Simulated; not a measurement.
# RbBr (Pm-3m): converging a phonon calculation, part 4 of 4

How do the frequencies of RbBr (Pm-3m) move with q mesh, k mesh and cutoff?

DFT LDA, scalar-relativistic, plane waves, PAW; PAW set soft_1.

So far. Step 11 (Another k mesh, q mesh 2×2×2): The highest optical mode at the zone centre (no LO-TO term) is 88.6 cm⁻¹, +0.0 cm⁻¹ against the base run. Step 12 (Another k mesh, k-mesh 12×12×12, q mesh 2×2×2): The highest optical mode at the zone centre (no LO-TO term) is 88.6 cm⁻¹, +0.0 cm⁻¹ against the base run. The relaxed cell has a = 3.968 Å (conventional setting).

**16. Another cutoff, cutoff 290 eV, q mesh 2×2×2**

The cutoff is set to 290 eV on a small fixed q mesh.

input.yaml reads:

```yaml
crystal:
  lattice:
    - [3.9678063062, 0.0, 0.0]
    - [0.0, 3.9678063062, 0.0]
    - [0.0, 0.0, 3.9678063062]
  atoms:
    - { symbol: Rb, position: [0.0, 0.0, 0.0] }
    - { symbol: Br, position: [0.5, 0.5, 0.5] }
kpoints:
  mp_grid: { grid: [8, 8, 8] }
hamiltonian:
  xc: lda
  pseudopotentials: { kind: paw, paw: { folder: soft_1 }, xc_functional: pbe }
scf:
  occupations: { method: fixed }
output:
  eigenvalues: true
phonons:
  method: dfpt
  qmesh: [2, 2, 2]
  temperatures: { t_max: 1000, t_step: 50 }
  qpath:
    path:
      - [[0.0, 0.0, 0.0], [0.0, 0.5, 0.0], [0.5, 0.5, 0.0], [0.0, 0.0, 0.0], [0.5, 0.5, 0.5], [0.0, 0.5, 0.0]]
      - [[0.5, 0.5, 0.5], [0.5, 0.5, 0.0]]
    npoints: 10
basis:
  ecutwfc: 290
```

The run is started by

```
$ dft run input.yaml --threads 4 --pin off --max-ram 10240MiB --backend cpu --events-out ev --progress --plain --runs-dir out
```

Numbers of over 12 decimals in the logs are rounded to 6 here.

The program printed:

```text
[...]
Crystal: 2 atoms, lattice volume = 62.467 Å³
Basis set: ecut = 290 eV, 739 PW (Γ), exchange–correlation on 48×48×48 points (8 copies of the dense FFT grid, shifted against one another)
Bands: 12, of which v1, the nominal top of the filled ones, is band 8 counted from 1 (7 counted from 0)
Symmetry: 48 space group operations
k-points: 35 of 512
[...]
SCF iter   1: F=—  HF=-5868.678843 eV  |F-HF|=—  |Δ(HF+E_count)|=         —  Δρ=3.29e-2  dr2=1.35e0  ethr=3.10e-3  ⟨swp⟩=5.5  Hψ=2281  notcnv=0  defer=52
[...]
SCF iter   8: F=-5868.107459 eV  HF=-5868.107459 eV  |F-HF|=7.28e-12  |Δ(HF+E_count)|=  7.91e-10  Δρ=8.52e-8  dr2=5.28e-12  ethr=1.00e-12  ⟨swp⟩=7.2  Hψ=3035  notcnv=0
SCF 1 converged in 8 iterations: F = -5868.107459 eV  dr2 = 5.28e-12
[...]
k-points: 75 of 512 (irreducible under 8 space group operations, time reversal used)
[...]
SCF iter   3: F=-5868.107459 eV  HF=-5868.107459 eV  |F-HF|=9.09e-13  |Δ(HF+E_count)|=  1.82e-12  Δρ=8.85e-8  dr2=1.91e-12  ethr=1.00e-12  ⟨swp⟩=1.0  Hψ=2100  notcnv=0
SCF 2 converged in 3 iterations: F = -5868.107459 eV  dr2 = 1.91e-12
[...]
SCF converged after 8 iterations
Free energy (F): -5868.107459 eV
[...]
Internal energy: -5868.107459 eV  (E = F + TS)
E sigma→0 (E₀):  -5868.107459 eV
Fermi energy:    3.513720 eV
[...]
--- Band table (eV; the first three rows and the last of 35) ---
  k-point 0: bands = [... 4 lower, -5.3291, 3.3592, 3.3592, 3.3592, 7.6297, 8.6654, 8.6654, 13.6555]
  k-point 1: bands = [... 4 lower, -5.3177, 2.9577, 3.3384, 3.3384, 8.0895, 8.7953, 9.1010, 13.5556]
  k-point 2: bands = [... 4 lower, -5.2898, 2.2037, 3.2865, 3.2865, 9.0789, 9.1738, 10.1922, 13.4322]
  k-point 34: bands = [... 4 lower, -5.6563, 1.8123, 1.8123, 1.8123, 11.9068, 11.9068, 11.9068, 13.3012]
[...]
ASR residual: 9.115e-5 → 0.000e0 eV/Å²; symmetrization residual: 9.557e-6 eV/Å²
  ASR residual per site (eV/Å²): 8.34e-5 9.12e-5
  Γ frequencies (cm⁻¹): 0.00 0.00 0.00 88.96 88.96 88.96
[...]
ε∞ (high-frequency dielectric tensor):
        3.164295     0.000000     0.000000
        0.000000     3.164295     0.000000
       -0.000000     0.000000     3.164295
[...]
Born effective charges Z* (e; rows j = field, columns β = displacement):
    site 0:
         1.22890    0.00000    0.00000
        -0.00000    1.22890    0.00000
        -0.00000    0.00000    1.22890
    site 1:
        -1.22890   -0.00000   -0.00000
         0.00000   -1.22890    0.00000
         0.00000    0.00000   -1.22890
  Z* charge neutrality: 1.628e-5 e pre-enforcement
[...]
optical modes at Γ without the LO–TO term, one row a degenerate level:
      ω (cm⁻¹)  modes    IR ((D/Å)²/amu)
         88.96      3             2.5311
  optical modes at Γ + LO–TO along q̂ = [1.0000, 0.0000, 0.0000]:
      ω (cm⁻¹)  modes    IR ((D/Å)²/amu)
         88.96      2             1.6874
        130.45      1             0.8437
  optical modes at Γ + LO–TO along q̂ = [0.0000, 1.0000, 0.0000]:
      ω (cm⁻¹)  modes    IR ((D/Å)²/amu)
         88.96      2             1.6874
        130.45      1             0.8437
  optical modes at Γ + LO–TO along q̂ = [0.0000, 0.0000, 1.0000]:
      ω (cm⁻¹)  modes    IR ((D/Å)²/amu)
         88.96      2             1.6874
        130.45      1             0.8437
--- Phonons (arbitrary-q DFPT): 4 irreducible q on the 2×2×2 mesh ---
[...]
interpolated dispersion: 63 rows × 6 modes
[...]
```

The job ended after 12 s (4 threads of Arm Neoverse V1, shared host; peak memory 0.5 GiB).

The run finished; it serves as a test, and its numbers are not taken as the result.

**17. Another cutoff, cutoff 360 eV, q mesh 2×2×2**

The cutoff is set to 360 eV on a small fixed q mesh.

input.yaml, as its differences from that of step 16:

```diff
@@ -27,2 +27,2 @@
 basis:
-  ecutwfc: 290
+  ecutwfc: 360
```

The program printed:

```text
[...]
Crystal: 2 atoms, lattice volume = 62.467 Å³
Basis set: ecut = 360 eV, 949 PW (Γ), exchange–correlation on 50×50×50 points (8 copies of the dense FFT grid, shifted against one another)
Bands: 12, of which v1, the nominal top of the filled ones, is band 8 counted from 1 (7 counted from 0)
Symmetry: 48 space group operations
k-points: 35 of 512
[...]
optical modes at Γ + LO–TO along q̂ = [0.0000, 1.0000, 0.0000]:
      ω (cm⁻¹)  modes    IR ((D/Å)²/amu)
         88.56      2             1.6872
        130.15      1             0.8436
  optical modes at Γ + LO–TO along q̂ = [0.0000, 0.0000, 1.0000]:
      ω (cm⁻¹)  modes    IR ((D/Å)²/amu)
         88.56      2             1.6872
        130.15      1             0.8436
--- Phonons (arbitrary-q DFPT): 4 irreducible q on the 2×2×2 mesh ---
[...]
interpolated dispersion: 63 rows × 6 modes
[...]
[key lines of the parts left out:]
SCF converged after 9 iterations
Free energy (F): -5868.150493 eV
Fermi energy:    3.515279 eV
```

Wall time 19 s (4 threads); peak memory 0.52 GiB; 71 s of CPU time.

The highest optical mode at the zone centre (no LO-TO term) is 88.6 cm⁻¹, -0.0 cm⁻¹ against the base run.

**18. Another cutoff, cutoff 550 eV, q mesh 2×2×2**

The cutoff is set to 550 eV on a small fixed q mesh.

input.yaml, as its differences from that of step 17:

```diff
@@ -27,2 +27,2 @@
 basis:
-  ecutwfc: 360
+  ecutwfc: 550
```

The program printed:

```text
[...]
Crystal: 2 atoms, lattice volume = 62.467 Å³
Basis set: ecut = 550 eV, 1839 PW (Γ), exchange–correlation on 64×64×64 points (8 copies of the dense FFT grid, shifted against one another)
Bands: 12, of which v1, the nominal top of the filled ones, is band 8 counted from 1 (7 counted from 0)
Symmetry: 48 space group operations
k-points: 35 of 512
[...]
optical modes at Γ + LO–TO along q̂ = [0.0000, 1.0000, 0.0000]:
      ω (cm⁻¹)  modes    IR ((D/Å)²/amu)
         88.61      2             1.6872
        130.19      1             0.8436
  optical modes at Γ + LO–TO along q̂ = [0.0000, 0.0000, 1.0000]:
      ω (cm⁻¹)  modes    IR ((D/Å)²/amu)
         88.61      2             1.6872
        130.19      1             0.8436
--- Phonons (arbitrary-q DFPT): 4 irreducible q on the 2×2×2 mesh ---
[...]
interpolated dispersion: 63 rows × 6 modes
[...]
[key lines of the parts left out:]
SCF converged after 9 iterations
Free energy (F): -5868.153814 eV
Fermi energy:    3.515049 eV
```

Elapsed: 29 s, on 4 threads; peak memory 0.62 GiB; 1.8 min of CPU time.

The highest optical mode at the zone centre (no LO-TO term) is 88.6 cm⁻¹, +0.0 cm⁻¹ against the base run.

**19. Outcome**

| Item | Value |
| --- | --- |
| mean frequency, q mesh 2×2×2 | 75.9 cm⁻¹ |
| mean frequency, q mesh 3×3×3 | 76.3 cm⁻¹ |
| mean frequency, q mesh 6×6×6 | 76.3 cm⁻¹ |
| highest optical mode at the zone centre (no LO-TO term), k-mesh 2×2×2 | 66.0 cm⁻¹ |
| highest optical mode at the zone centre (no LO-TO term), k-mesh 4×4×4 | 88.2 cm⁻¹ |
| highest optical mode at the zone centre (no LO-TO term), k-mesh 6×6×6 | 88.6 cm⁻¹ |
| highest optical mode at the zone centre (no LO-TO term), k-mesh 8×8×8 | 88.6 cm⁻¹ |
| highest optical mode at the zone centre (no LO-TO term), k-mesh 12×12×12 | 88.6 cm⁻¹ |
| highest optical mode at the zone centre (no LO-TO term), cutoff 170 eV | 94.6 cm⁻¹ |
| highest optical mode at the zone centre (no LO-TO term), cutoff 230 eV | 87.5 cm⁻¹ |
| highest optical mode at the zone centre (no LO-TO term), cutoff 290 eV | 89.0 cm⁻¹ |
| highest optical mode at the zone centre (no LO-TO term), cutoff 360 eV | 88.6 cm⁻¹ |
| highest optical mode at the zone centre (no LO-TO term), cutoff 550 eV | 88.6 cm⁻¹ |

In words: Over the whole q mesh series, coarse runs included, the mean frequency runs from 75.9 to 76.3 cm⁻¹; from 2×2×2 on it stays within 0.4 cm⁻¹ of the finest run (6×6×6), against a tolerance of 1.0. The k mesh changes along this series too, so part of the change is its. Over the whole k mesh series, coarse runs included, the lowest mode on the q mesh (acoustic modes at Γ apart) runs from -46.5 to 53.6 cm⁻¹; from 6×6×6 on all solved modes stay within 0.1 cm⁻¹ of the finest run (12×12×12), against a tolerance of 1.0. Over the whole cutoff series, coarse runs included, the lowest mode on the q mesh (acoustic modes at Γ apart) runs from 52.8 to 58.7 cm⁻¹; from 290 eV on all solved modes stay within 0.3 cm⁻¹ of the finest run (550 eV), against a tolerance of 1.0. All runs share the cell relaxed at the base settings, which is not exactly at rest under another k mesh or cutoff. The PAW files were made for PBE and serve the other functionals too. These are harmonic frequencies at zero temperature: anharmonic shifts, linewidths and thermal expansion are left out.

[Logs are printed without paths, hosts, clocks, repeated set-up lines and the standing remarks that a program may print on its own settings, such as how far it seeks lower states.]

[Hosts, paths, dates, database ids (printed as entryN), source tags and the programs' standing remarks are cut or masked in the printed files.]
